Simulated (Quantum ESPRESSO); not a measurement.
# Bands by layer and vacuum level of monolayer SnO, part 2 of 10

Wanted: the bands by layer, the work function or ionisation potential, and valence spectra of monolayer SnO.

Quantum ESPRESSO 7.5; DFT, PBE, plane waves, ultrasoft GBRV pseudopotentials, scalar-relativistic (the session's first sound run).

So far, gap on the k-mesh (eV): step 2 (the crystal that the slab is cut from: self-consistent run) 0.0720.

## Step 3: The crystal that the slab is cut from: levels for the DOS

The levels for the density of states are solved on the fixed potential, without another SCF cycle.

Contents of nscf.in:

```
&control
  calculation = 'nscf'
  prefix = 'pes'
  outdir = './tmp'
  pseudo_dir = './pp'
  verbosity = 'high'
/
&system
  ibrav = 0
  nat = 4
  ntyp = 2
  ecutwfc = 40.0
  ecutrho = 200.0
  occupations = 'smearing'
  nbnd = 32
  smearing = 'fd'
  degauss = 0.00147
/
&electrons
  conv_thr = 4e-09
  mixing_beta = 0.5
  electron_maxstep = 120
  diago_full_acc = .true.
/
ATOMIC_SPECIES
Sn 118.7100 sn_pbe_v1.4.uspp.F.UPF
O 15.9990 o_pbe_v1.2.uspp.F.UPF
CELL_PARAMETERS angstrom
 3.798600000 0.000000000 0.000000000
 0.000000000 3.798600000 0.000000000
 0.000000000 0.000000000 4.840800000
ATOMIC_POSITIONS crystal
Sn 0.000000000 0.500000000 0.763100000
Sn 0.500000000 0.000000000 0.236900000
O 0.500000000 0.500000000 0.000000000
O 0.000000000 0.000000000 0.000000000
K_POINTS automatic
10 10 8 0 0 0
```

Run with:

```sh
> OMP_NUM_THREADS=1 mpirun -n 8 pw.x -nk 8 -in nscf.in > nscf.out
```

Output:

```text
[banner, memory and clock lines left out]
Program PWSCF v.7.5 starts

          URL

     Atomic positions and unit cell read from directory:
     ./tmp/pes.save/

     Message from routine setup:
     using ibrav=0 with symmetry is DISCOURAGED, use correct ibrav instead

     G-vector sticks info

     bravais-lattice index     =            0
     lattice parameter (alat)  =       7.1783  a.u.
     unit-cell volume          =     471.3688 (a.u.)^3
     number of atoms/cell      =            4
     number of atomic types    =            2
     number of electrons       =        40.00
     number of Kohn-Sham states=           32
     kinetic-energy cutoff     =      40.0000  Ry
     charge density cutoff     =     200.0000  Ry
     Exchange-correlation= SLA  PW   PBE  PBE
                           (   1   4   3   4   0   0   0)

     celldm(1)=   7.178314  celldm(2)=   0.000000  celldm(3)=   0.000000
     celldm(4)=   0.000000  celldm(5)=   0.000000  celldm(6)=   0.000000

     crystal axes: (cart. coord. in units of alat)
               a(1) = (   1.000000   0.000000   0.000000 )
               a(2) = (   0.000000   1.000000   0.000000 )
               a(3) = (   0.000000   0.000000   1.274364 )

     reciprocal axes: (cart. coord. in units 2 pi/alat)
               b(1) = (  1.000000  0.000000  0.000000 )
               b(2) = (  0.000000  1.000000  0.000000 )
               b(3) = (  0.000000  0.000000  0.784705 )

     PseudoPot. # 1 for Sn read from file:
     ./pp/sn_pbe_v1.4.uspp.F.UPF
     Pseudo is Ultrasoft + core correction, Zval = 14.0
     Generated by new atomic code, or converted to UPF format
     Using radial grid of  891 points,  6 beta functions with:
                l(1) =   0
                l(2) =   0
                l(3) =   1
                l(4) =   1
                l(5) =   2
                l(6) =   2
     Q(r) pseudized with  8 coefficients,  rinner =    1.350   1.350   1.350
                                                       1.350   1.350

     PseudoPot. # 2 for O  read from file:
     ./pp/o_pbe_v1.2.uspp.F.UPF
     Pseudo is Ultrasoft + core correction, Zval =  6.0
     Generated by new atomic code, or converted to UPF format
     Using radial grid of  737 points,  5 beta functions with:
                l(1) =   0
                l(2) =   0
                l(3) =   1
                l(4) =   1
                l(5) =   2
     Q(r) pseudized with  8 coefficients,  rinner =    0.900   0.900   0.900
                                                       0.900   0.900

     atomic species   valence    mass     pseudopotential
     Sn               14.00   118.71000     Sn( 1.00)
     O                 6.00    15.99900     O ( 1.00)

     16 Sym. Ops., with inversion, found ( 8 have fractional translation)

                                    s                        frac. trans.

      isym =  1     identity

 cryst.   s( 1) = (     1          0          0      )
                  (     0          1          0      )
                  (     0          0          1      )

 cart.    s( 1) = (  1.0000000  0.0000000  0.0000000 )
                  (  0.0000000  1.0000000  0.0000000 )
                  (  0.0000000  0.0000000  1.0000000 )

      isym =  2     180 deg rotation - cart. axis [0,0,1]

 cryst.   s( 2) = (    -1          0          0      )
                  (     0         -1          0      )
                  (     0          0          1      )

 cart.    s( 2) = ( -1.0000000  0.0000000  0.0000000 )
                  (  0.0000000 -1.0000000  0.0000000 )
                  (  0.0000000  0.0000000  1.0000000 )

      isym =  3     180 deg rotation - cart. axis [0,1,0]

 cryst.   s( 3) = (    -1          0          0      )    f =(  0.5000000 )
                  (     0          1          0      )       (  0.5000000 )
                  (     0          0         -1      )       (  0.0000000 )

 cart.    s( 3) = ( -1.0000000  0.0000000  0.0000000 )    f =(  0.5000000 )
                  (  0.0000000  1.0000000  0.0000000 )       (  0.5000000 )
                  (  0.0000000  0.0000000 -1.0000000 )       (  0.0000000 )

      isym =  4     180 deg rotation - cart. axis [1,0,0]

 cryst.   s( 4) = (     1          0          0      )    f =( -0.5000000 )
                  (     0         -1          0      )       (  0.5000000 )
                  (     0          0         -1      )       (  0.0000000 )

 cart.    s( 4) = (  1.0000000  0.0000000  0.0000000 )    f =( -0.5000000 )
                  (  0.0000000 -1.0000000  0.0000000 )       (  0.5000000 )
                  (  0.0000000  0.0000000 -1.0000000 )       (  0.0000000 )

      isym =  5     180 deg rotation - cart. axis [1,1,0]

 cryst.   s( 5) = (     0          1          0      )
                  (     1          0          0      )
                  (     0          0         -1      )

 cart.    s( 5) = (  0.0000000  1.0000000  0.0000000 )
                  (  1.0000000  0.0000000  0.0000000 )
                  (  0.0000000  0.0000000 -1.0000000 )

      isym =  6     180 deg rotation - cart. axis [1,-1,0]

 cryst.   s( 6) = (     0         -1          0      )
                  (    -1          0          0      )
                  (     0          0         -1      )

 cart.    s( 6) = (  0.0000000 -1.0000000  0.0000000 )
                  ( -1.0000000  0.0000000  0.0000000 )
                  (  0.0000000  0.0000000 -1.0000000 )

      isym =  7      90 deg rotation - cart. axis [0,0,-1]

 cryst.   s( 7) = (     0         -1          0      )    f =( -0.5000000 )
                  (     1          0          0      )       (  0.5000000 )
                  (     0          0          1      )       (  0.0000000 )

 cart.    s( 7) = (  0.0000000  1.0000000  0.0000000 )    f =( -0.5000000 )
                  ( -1.0000000  0.0000000  0.0000000 )       (  0.5000000 )
                  (  0.0000000  0.0000000  1.0000000 )       (  0.0000000 )

      isym =  8      90 deg rotation - cart. axis [0,0,1]

 cryst.   s( 8) = (     0          1          0      )    f =(  0.5000000 )
                  (    -1          0          0      )       (  0.5000000 )
                  (     0          0          1      )       (  0.0000000 )

 cart.    s( 8) = (  0.0000000 -1.0000000  0.0000000 )    f =(  0.5000000 )
                  (  1.0000000  0.0000000  0.0000000 )       (  0.5000000 )
                  (  0.0000000  0.0000000  1.0000000 )       (  0.0000000 )

      isym =  9     inversion

 cryst.   s( 9) = (    -1          0          0      )    f =(  0.5000000 )
[...]
cart.    s( 9) = ( -1.0000000  0.0000000  0.0000000 )    f =(  0.5000000 )
[...]
1.0000   1.0000   1.0000   1.0000   1.0000   1.0000   1.0000   1.0000
     1.0000   1.0000   1.0000   0.9999   0.0000   0.0000   0.0000   0.0000
     0.0000   0.0000   0.0000   0.0000   0.0000   0.0000   0.0000   0.0000

          k = 0.0000 0.0000 0.1962 (  2014 PWs)   bands (ev):

[...]
occupation numbers
[...]
k = 0.0000 0.0000 0.2943 (  2014 PWs)   bands (ev):

[...]
occupation numbers
[...]
k = 0.0000 0.0000-0.3924 (  2002 PWs)   bands (ev):

[...]
occupation numbers
[...]
k = 0.0000 0.1000 0.0000 (  2029 PWs)   bands (ev):

[...]
occupation numbers
[...]
k = 0.0000 0.1000 0.0981 (  2018 PWs)   bands (ev):

[...]
occupation numbers
[...]
k = 0.0000 0.1000 0.1962 (  2015 PWs)   bands (ev):

[...]
occupation numbers
[...]
k = 0.0000 0.1000 0.2943 (  2011 PWs)   bands (ev):

[...]
occupation numbers
[...]
k = 0.0000 0.1000-0.3924 (  2016 PWs)   bands (ev):

[...]
occupation numbers
[...]
k = 0.0000 0.2000 0.0000 (  2007 PWs)   bands (ev):

[...]
occupation numbers
[...]
k = 0.0000 0.2000 0.0981 (  1997 PWs)   bands (ev):

[...]
occupation numbers
[...]
k = 0.0000 0.2000 0.1962 (  2014 PWs)   bands (ev):

[...]
occupation numbers
[...]
k = 0.0000 0.2000 0.2943 (  2016 PWs)   bands (ev):

[...]
occupation numbers
[...]
k = 0.0000 0.2000-0.3924 (  2018 PWs)   bands (ev):

[...]
occupation numbers
[...]
k = 0.0000 0.3000 0.0000 (  2014 PWs)   bands (ev):

[...]
occupation numbers
[...]
k = 0.0000 0.3000 0.0981 (  2010 PWs)   bands (ev):

[...]
k = 0.0000 0.3000 0.1962 (  2015 PWs)   bands (ev):

[...]
k = 0.0000 0.3000 0.2943 (  2018 PWs)   bands (ev):

[...]
k = 0.0000 0.3000-0.3924 (  2016 PWs)   bands (ev):

[...]
k = 0.0000 0.4000-0.3924 (  2020 PWs)   bands (ev):

[...]
k = 0.0000-0.5000 0.0000 (  2038 PWs)   bands (ev):

[...]
k = 0.0000-0.5000 0.0981 (  2014 PWs)   bands (ev):

[...]
k = 0.0000-0.5000 0.1962 (  2010 PWs)   bands (ev):

[...]
k = 0.0000-0.5000 0.2943 (  2016 PWs)   bands (ev):

[...]
k = 0.0000-0.5000-0.3924 (  2024 PWs)   bands (ev):

[...]
k = 0.1000 0.1000-0.3924 (  2008 PWs)   bands (ev):

[...]
k = 0.1000 0.2000-0.3924 (  2010 PWs)   bands (ev):

[...]
k = 0.1000 0.3000-0.3924 (  2014 PWs)   bands (ev):

[...]
k = 0.1000 0.4000-0.3924 (  2028 PWs)   bands (ev):

[...]
k = 0.1000-0.5000 0.0000 (  2016 PWs)   bands (ev):

[...]
k = 0.1000-0.5000 0.0981 (  2012 PWs)   bands (ev):

[...]
k = 0.1000-0.5000 0.1962 (  2014 PWs)   bands (ev):

[...]
k = 0.1000-0.5000 0.2943 (  2018 PWs)   bands (ev):

[...]
k = 0.1000-0.5000-0.3924 (  2028 PWs)   bands (ev):

[...]
k = 0.2000 0.2000-0.3924 (  1994 PWs)   bands (ev):

[...]
k = 0.2000 0.3000-0.3924 (  2006 PWs)   bands (ev):

[...]
k = 0.2000 0.4000-0.3924 (  2012 PWs)   bands (ev):

[...]
k = 0.2000-0.5000 0.0000 (  2010 PWs)   bands (ev):

[...]
k = 0.2000-0.5000 0.0981 (  2012 PWs)   bands (ev):

[...]
k = 0.2000-0.5000 0.1962 (  2010 PWs)   bands (ev):

[...]
k = 0.2000-0.5000 0.2943 (  2008 PWs)   bands (ev):

[...]
k = 0.2000-0.5000-0.3924 (  2012 PWs)   bands (ev):

[...]
k = 0.3000 0.3000-0.3924 (  2008 PWs)   bands (ev):

[...]
k = 0.3000 0.4000 0.0000 (  2008 PWs)   bands (ev):

[...]
k = 0.3000 0.4000 0.0981 (  2017 PWs)   bands (ev):

[...]
k = 0.3000 0.4000 0.1962 (  2015 PWs)   bands (ev):

[...]
k = 0.3000 0.4000 0.2943 (  2014 PWs)   bands (ev):

[...]
k = 0.3000 0.4000-0.3924 (  2014 PWs)   bands (ev):

[...]
k = 0.3000-0.5000 0.0000 (  2006 PWs)   bands (ev):

[...]
k = 0.3000-0.5000 0.0981 (  2018 PWs)   bands (ev):

[...]
k = 0.3000-0.5000 0.1962 (  2006 PWs)   bands (ev):

[...]
k = 0.3000-0.5000 0.2943 (  2014 PWs)   bands (ev):

[...]
k = 0.3000-0.5000-0.3924 (  2016 PWs)   bands (ev):

[...]
k = 0.4000 0.4000 0.0000 (  2012 PWs)   bands (ev):

[...]
k = 0.4000 0.4000 0.0981 (  2008 PWs)   bands (ev):

[...]
k = 0.4000 0.4000 0.1962 (  2021 PWs)   bands (ev):

[...]
k = 0.4000 0.4000 0.2943 (  2023 PWs)   bands (ev):

[...]
k = 0.4000 0.4000-0.3924 (  2026 PWs)   bands (ev):

[...]
k = 0.4000-0.5000 0.0000 (  2004 PWs)   bands (ev):

[...]
k = 0.4000-0.5000 0.0981 (  2014 PWs)   bands (ev):

[...]
k = 0.4000-0.5000 0.1962 (  2020 PWs)   bands (ev):

[...]
occupation numbers
[...]
k = 0.4000-0.5000 0.2943 (  2018 PWs)   bands (ev):

[...]
occupation numbers
[...]
k = 0.4000-0.5000-0.3924 (  2024 PWs)   bands (ev):

[...]
occupation numbers
[...]
k =-0.5000-0.5000 0.0000 (  1996 PWs)   bands (ev):

[...]
occupation numbers
[...]
k =-0.5000-0.5000 0.0981 (  2016 PWs)   bands (ev):

[...]
occupation numbers
[...]
k =-0.5000-0.5000 0.1962 (  2016 PWs)   bands (ev):

[...]
occupation numbers
[...]
k =-0.5000-0.5000 0.2943 (  2040 PWs)   bands (ev):

[...]
occupation numbers
[...]
k =-0.5000-0.5000-0.3924 (  2024 PWs)   bands (ev):

   -11.9075 -11.9075 -11.5084 -11.5084 -11.4756 -11.4756 -11.4435 -11.4435
   -11.4097 -11.4097  -8.4242  -8.4242   0.9942   0.9942   4.4071   4.4071
     7.3869   7.3869   7.5004   7.5004  12.4206  12.4206  14.1272  14.1272
    15.7083  15.7083  20.2134  20.2134  23.8617  23.8617  23.8889  23.8889

     occupation numbers
     1.0000   1.0000   1.0000   1.0000   1.0000   1.0000   1.0000   1.0000
     1.0000   1.0000   1.0000   1.0000   1.0000   1.0000   1.0000   1.0000
     1.0000   1.0000   1.0000   1.0000   0.0000   0.0000   0.0000   0.0000
     0.0000   0.0000   0.0000   0.0000   0.0000   0.0000   0.0000   0.0000

     the Fermi energy is    10.1440 ev
     (compare with:    10.1341 eV, computed in scf)

     XML data file, pseudopotentials, collected wavefunctions

                                        0.00s GPU  (     917 calls)
```

Elapsed: 14 s, on 8 MPI ranks of Arm Neoverse V2, shared host.

This step gave:

* Fermi energy: 10.14 eV

(Part 2 of 10 ends here.)

[Logs are printed without paths, hosts, clocks, repeated set-up lines and the standing remarks that a program may print on its own settings, such as how far it seeks lower states.]

[Hosts, paths, dates, database ids (printed as entryN), source tags and the programs' standing remarks are cut or masked in the printed files.]

[Maps of the electrostatic potential energy from the unnamed code leave out the sawtooth potential of an applied field or a dipole correction, so their vacuum need not be flat; work functions include it.]
